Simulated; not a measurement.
**Cs3Bi2Br9 (P-3m1): the dielectric response by several routes**

How strongly does Cs3Bi2Br9 (P-3m1) screen? Routes: perturbation theory, a sum over states and the RPA step of G0W0.

Method: linear response on r2SCAN, plane waves, PAW.

Report form: the programs' logs are mostly left out.

## Step 1: Starting point

The structure is trigonal, space group P-3m1 (No. 164). Conventional cell: a = 7.972 Å, b = 7.972 Å, c = 9.867 Å, α = 90.00°, β = 90.00°, γ = 120.00°. Cs has 12 Br at 3.96 to 4.01 Å nearest. Cs has 12 Br at 3.99 to 4.07 Å nearest. Nearest to Bi lie 6 Br at 2.71 to 2.98 Å. Nearest to Br lie 2 Bi at 2.98 Å and 4 Cs at 3.99 to 4.01 Å. Nearest to Br lie 1 Bi at 2.71 Å and 4 Cs at 3.96 to 4.07 Å. Farther neighbours and most contacts between anions are not listed.

The cell and positions come from the Crystallography Open Database and are kept as given unless a step says otherwise. Spin-orbit coupling is left out unless a step names it. The default PAW set here is soft_2. Its files were made with PBE.

## Step 2: Response to a homogeneous field

ε∞ sets how strongly the crystal screens. Perturbation theory gives it with local fields and without a sum over empty bands.

This step: dielectric response by perturbation theory, r2SCAN, plane waves, PAW.

Contents of input.yaml:

```yaml
crystal:
  lattice:
    - [7.972, 0.0, 0.0]
    - [-3.986, 6.903954519, 0.0]
    - [0.0, 0.0, 9.867]
  atoms:
    - { symbol: Cs, position: [0.6666666667, 0.3333333333, 0.6669] }
    - { symbol: Cs, position: [0.3333333333, 0.6666666667, 0.3331] }
    - { symbol: Cs, position: [0.0, 0.0, 0.0] }
    - { symbol: Bi, position: [0.6666666667, 0.3333333333, 0.1918] }
    - { symbol: Bi, position: [0.3333333333, 0.6666666667, 0.8082] }
    - { symbol: Br, position: [0.5, 0.5, 0.0] }
    - { symbol: Br, position: [0.5, 0.0, 0.0] }
    - { symbol: Br, position: [0.0, 0.5, 0.0] }
    - { symbol: Br, position: [0.3353, 0.16765, 0.3394] }
    - { symbol: Br, position: [0.83235, 0.16765, 0.3394] }
    - { symbol: Br, position: [0.83235, 0.6647, 0.3394] }
    - { symbol: Br, position: [0.16765, 0.3353, 0.6606] }
    - { symbol: Br, position: [0.16765, 0.83235, 0.6606] }
    - { symbol: Br, position: [0.6647, 0.83235, 0.6606] }
kpoints:
  mp_grid: { grid: [6, 6, 2] }
hamiltonian:
  xc: r2scan
scf:
  occupations: { method: fixed }
dielectric: {}
```

Command:

```
> dft run input.yaml --threads 2 --pin off --max-ram 92160MiB --backend cuda --events-out ev --progress --plain --runs-dir out --devices 1 --max-vram 13GiB  # rebuilt from the run's record
```

It took 3.6 min on 1 × NVIDIA H100 80GB HBM3 (shared by 6 runs) with 2 threads of AMD EPYC 7R13 (Zen 3), shared host; peak memory 8.3 GiB; 6.3 min of CPU time.

This step gave:

```yaml
stated_error_of_eps_infinity: 0.034
```

One over ε∞ averages 0.27, near the quarter of exact exchange in PBE0.

High-frequency dielectric tensor:

```
3.73 0.00 0.00
0.00 3.73 0.00
0.00 0.00 3.74
```

Born effective charge (e), principal values of the symmetric part by kind of site:

```
atom  atoms with these values    low  middle   high   mean
 Cs1                        2   1.24    1.24   1.49   1.32
 Cs3                        1   0.96    1.45   1.45   1.29
 Bi4                        2   4.27    4.27   4.28   4.28
 Br6                        3  -3.56   -0.72  -0.67  -1.65
 Br9                        6  -2.45   -0.66  -0.65  -1.25
```

In full for Cs3:

```
1.45 0.00 0.00
0.00 1.45 0.00
0.00 0.00 0.96
```

## Step 3: Independent-particle spectrum

The independent-particle spectrum shows where the oscillator strength lies, before excitons and local fields.

This step: independent-particle optics on r2SCAN, plane waves, PAW.

input.yaml, as its differences from that of step 2:

```diff
@@ -26,2 +26,4 @@
   occupations: { method: fixed }
-dielectric: {}
+  n_extra_bands: 372
+output:
+  optics: { e_range: [0, 25], de: 0.1, sigma: 0.2 }
```

Wall time 6.1 min (1 × NVIDIA H100 80GB HBM3 (shared by 6 runs) with 2 threads); peak memory 8.4 GiB; 8.7 min of CPU time.

Numbers from this step:

* ε∞ without local fields (xx, yy, zz): 4.272, 4.272, 4.311
* electrons in the f-sum (xx, yy, zz): 129.8, 129.8, 129.7
* bands in the explicit sum (the static value is completed to all bands): 432

The sum gives ε∞ = 4.27 and 4.31 without local fields.

The ε₂ has structure finer than the step of the table below, so its rows give means over 0.5 eV, whole bins alone (the curve runs from 0 to 25 eV). Peaks (eV: height): xx=yy 3.90: 5.72, 4.90: 4.84, 7.90: 4.48, 10.70: 3.42, 14.20: 3.26; zz 3.90: 5.92, 4.90: 5.72, 7.90: 4.41, 10.70: 3.34, 14.20: 3.29.

Independent particles, no local fields, Gaussian width 0.2 eV. ε₂ against photon energy; means over each step:

```
photon energy (eV)   xx=yy      zz
               2.0       0       0
               2.5  2.9e-4  0.0168
               3.0   0.372   0.840
               3.5    4.02    3.58
               4.0    5.07    5.37
               4.5    3.96    4.43
               5.0    4.29    5.15
               5.5    2.50    2.20
               6.0    1.96    1.11
               6.5    1.43    1.05
               7.0    1.54    1.48
               7.5    3.25    3.34
               8.0    4.16    4.10
               8.5    3.11    2.99
               9.0    2.63    2.53
               9.5    2.12    2.15
              10.0    2.11    2.11
              10.5    3.05    2.99
              11.0    3.08    3.05
              11.5    2.29    2.26
              12.0    1.90    1.93
              12.5    1.72    1.77
              13.0    1.76    1.85
              13.5    2.21    2.29
              14.0    2.85    2.88
              14.5    2.84    2.84
              15.0    2.51    2.49
              15.5    1.79    1.86
              16.0    1.11    1.07
              16.5    1.00    1.03
              17.0    1.06    1.05
              17.5   0.844   0.859
              18.0   0.753   0.770
              18.5   0.623   0.627
              19.0   0.562   0.551
              19.5   0.512   0.499
              20.0   0.419   0.418
              20.5   0.442   0.438
              21.0   0.377   0.390
              21.5   0.330   0.337
              22.0   0.305   0.305
              22.5   0.271   0.273
              23.0   0.279   0.281
              23.5   0.273   0.257
              24.0   0.240   0.232
              24.5   0.214   0.218
```

The loss function has structure finer than the step of the table below, so its rows give means over 0.5 eV, whole bins alone (the curve runs from 0 to 25 eV). Peaks (eV: height): xx=yy 19.90: 2.34; zz 5.60: 0.635, 19.80: 2.34.

Independent particles, no local fields, Gaussian width 0.2 eV. Table of loss function by photon energy; means over each step:

```
photon energy (eV)    xx=yy      zz
               2.0        0       0
               2.5   8.3e-6  4.5e-4
               3.0  0.00591  0.0157
               3.5   0.0542  0.0512
               4.0    0.126   0.114
               4.5    0.147   0.142
               5.0    0.200   0.178
               5.5    0.303   0.458
               6.0    0.263   0.281
               6.5    0.206   0.141
               7.0    0.108  0.0915
               7.5    0.124   0.123
               8.0    0.200   0.203
               8.5    0.279   0.285
               9.0    0.333   0.333
               9.5    0.353   0.334
              10.0    0.277   0.279
              10.5    0.240   0.241
              11.0    0.315   0.313
              11.5    0.428   0.433
              12.0    0.487   0.460
              12.5    0.492   0.471
              13.0    0.400   0.383
              13.5    0.349   0.346
              14.0    0.306   0.305
              14.5    0.354   0.354
              15.0    0.382   0.386
              15.5    0.442   0.432
              16.0    0.703   0.699
              16.5    0.943   0.928
              17.0    0.887   0.890
              17.5     1.11    1.09
              18.0     1.27    1.24
              18.5     1.57    1.55
              19.0     1.78    1.81
              19.5     1.96    2.01
              20.0     2.16    2.15
              20.5     1.97    1.95
              21.0     2.13    2.07
              21.5     1.94    1.98
              22.0     1.73    1.76
              22.5     1.44    1.46
              23.0     1.22    1.27
              23.5     1.22    1.22
              24.0     1.08    1.03
              24.5    0.941   0.936
```

Independent particles, no local fields, Gaussian width 0.2 eV. Table of ε₁ by photon energy:

```
photon energy (eV)   xx=yy       zz
                 0    4.27     4.31
                 1    4.38     4.43
                 2    4.83     4.91
                 3    6.80     7.01
                 4    3.58     4.06
                 5    1.69     1.37
                 6    1.93     1.76
                 7    3.49     3.74
                 8    1.82     1.79
                 9   0.957     1.04
                10    1.82     1.79
                11   0.527    0.652
                12   0.538    0.749
                13    1.20     1.23
                14    1.15     1.15
                15  -0.414   -0.409
                16  -0.602   -0.650
                17  -0.290   -0.300
                18  -0.163   -0.177
                19  0.0159  0.00147
                20   0.145    0.150
                21   0.180    0.187
                22   0.286    0.281
                23   0.393    0.384
                24   0.406    0.416
                25   0.459    0.455
```

## Step 4: RPA screening from the G0W0 run

Now the one-shot GW correction: screening in the RPA, then the self-energy of the levels asked for.

This step: G0W0 on r2SCAN, plane waves, PAW.

input.yaml, as its differences from that of step 3:

```diff
@@ -21,3 +21,3 @@
 kpoints:
-  mp_grid: { grid: [6, 6, 2] }
+  mp_grid: { grid: [3, 3, 2] }
 hamiltonian:
@@ -26,4 +26,7 @@
   occupations: { method: fixed }
-  n_extra_bands: 372
-output:
-  optics: { e_range: [0, 25], de: 0.1, sigma: 0.2 }
+gw:
+  n_empty_bands: 1052
+  ecut_chi: 90.0
+  qp_bands: [v4, c4]
+  qp_kpoints: band_edges
+  screening: { model: contour_deformation }
```

Run time: 65 s. Hardware: 1 × NVIDIA H100 80GB HBM3 (shared by 6 runs) with 2 threads; peak memory 5.2 GiB.

Numbers from this step:

* bands summed: 1112
* RPA ε∞ on this mesh (eigenvalues): 3.392, 3.392, 3.398
* plane waves in the screening matrix: 1059
* G0W0 gap on the mesh: 4.025 eV
* k of the valence top: 0, 0, 0
* k of the conduction bottom: 0, 0, 0
* starting gap on the mesh: 2.892 eV
* least direct G0W0 gap on the computed points: 4.025 eV

The gap on the mesh goes from 2.89 eV to 4.02 eV, a correction of +1.13 eV. Between the two edge states, bare exchange in place of the xc potential would open the gap by 5.34 eV, and correlation takes back 4.20 eV.

Mean over the mesh in bins of 0.25 1/Å. Static inverse dielectric function, diagonal against length of q+G:

```
length of q+G (Å⁻¹)  static inverse dielectric function, diagonal
               0.31                                         0.327
               0.54                                         0.383
               0.79                                         0.444
               1.03                                         0.509
               1.26                                         0.570
               1.50                                         0.625
               1.75                                         0.682
               2.02                                         0.738
               2.26                                         0.782
               2.50                                         0.816
               2.74                                         0.844
               2.99                                         0.868
               3.25                                         0.889
               3.50                                         0.908
               3.75                                         0.924
               4.00                                         0.939
               4.25                                         0.952
               4.50                                         0.962
               4.74                                         0.971
```

## Step 5: The values together

Times are wall times on 1 × NVIDIA H100 80GB HBM3 (shared by 6 runs) with 2 threads of AMD EPYC 7R13 (Zen 3), shared host, good to a factor of about two.

```
                                          method                           mesh  ε∞, low  middle  high  mean     time
perturbation theory (local fields and xc kernel)  6×6×2 (response on 72 points)     3.73    3.73  3.74  3.73  3.6 min
               sum over states (no local fields)                          6×6×2     4.27    4.27  4.31  4.29  6.1 min
           RPA with local fields, on the GW mesh                          3×3×2     3.39    3.39  3.40  3.39     65 s
```

## Step 6: Outcome

| Item | Value |
| --- | --- |
| perturbation theory (local fields and xc kernel) | 3.73, 3.73, 3.74 |
| sum over states (no local fields) | 4.27, 4.27, 4.31 |
| RPA with local fields, on the GW mesh | 3.39, 3.39, 3.40 |

What this shows: Mean Born effective charge: Cs1 1.32, Cs3 1.29, Bi4 4.28, Br6 -1.65, Br9 -1.25 e. The most distinct maxima of the ε₂ (xx=yy) lie at 3.9, 4.9, 7.9, 10.7 and 14.2 eV, the highest at 3.9 eV. The loss function (xx=yy) has its highest peak at 19.9 eV. The sum without local fields gives 4.29 in the mean against 3.73 by perturbation theory; local fields lower ε∞ and the xc kernel gives part of it back, though the sum also carries the error of its own mesh. The RPA values on the 3×3×2 mesh average 0.91 times those of perturbation theory (means 3.39 and 3.73). Without the xc kernel RPA should lie a little lower, as the mean does. Ions are clamped, so the lattice part of the static constant is not in these numbers.

[Paths, hosts, dates, memory and timing lines, banners, echoed tables and standing remarks are left out of the program output.]

[Logs are printed without paths, hosts, clocks, repeated set-up lines and the standing remarks that a program may print on its own settings, such as how far it seeks lower states.]

[Runs of the session that timed out or met a known fault of the program may be left out.]

[Cells called generated may have been cut or substituted from an entry of the Crystallography Open Database or the Materials Project.]

[Hosts, paths, dates, database ids (printed as entryN), source tags and the programs' standing remarks are cut or masked in the printed files.]
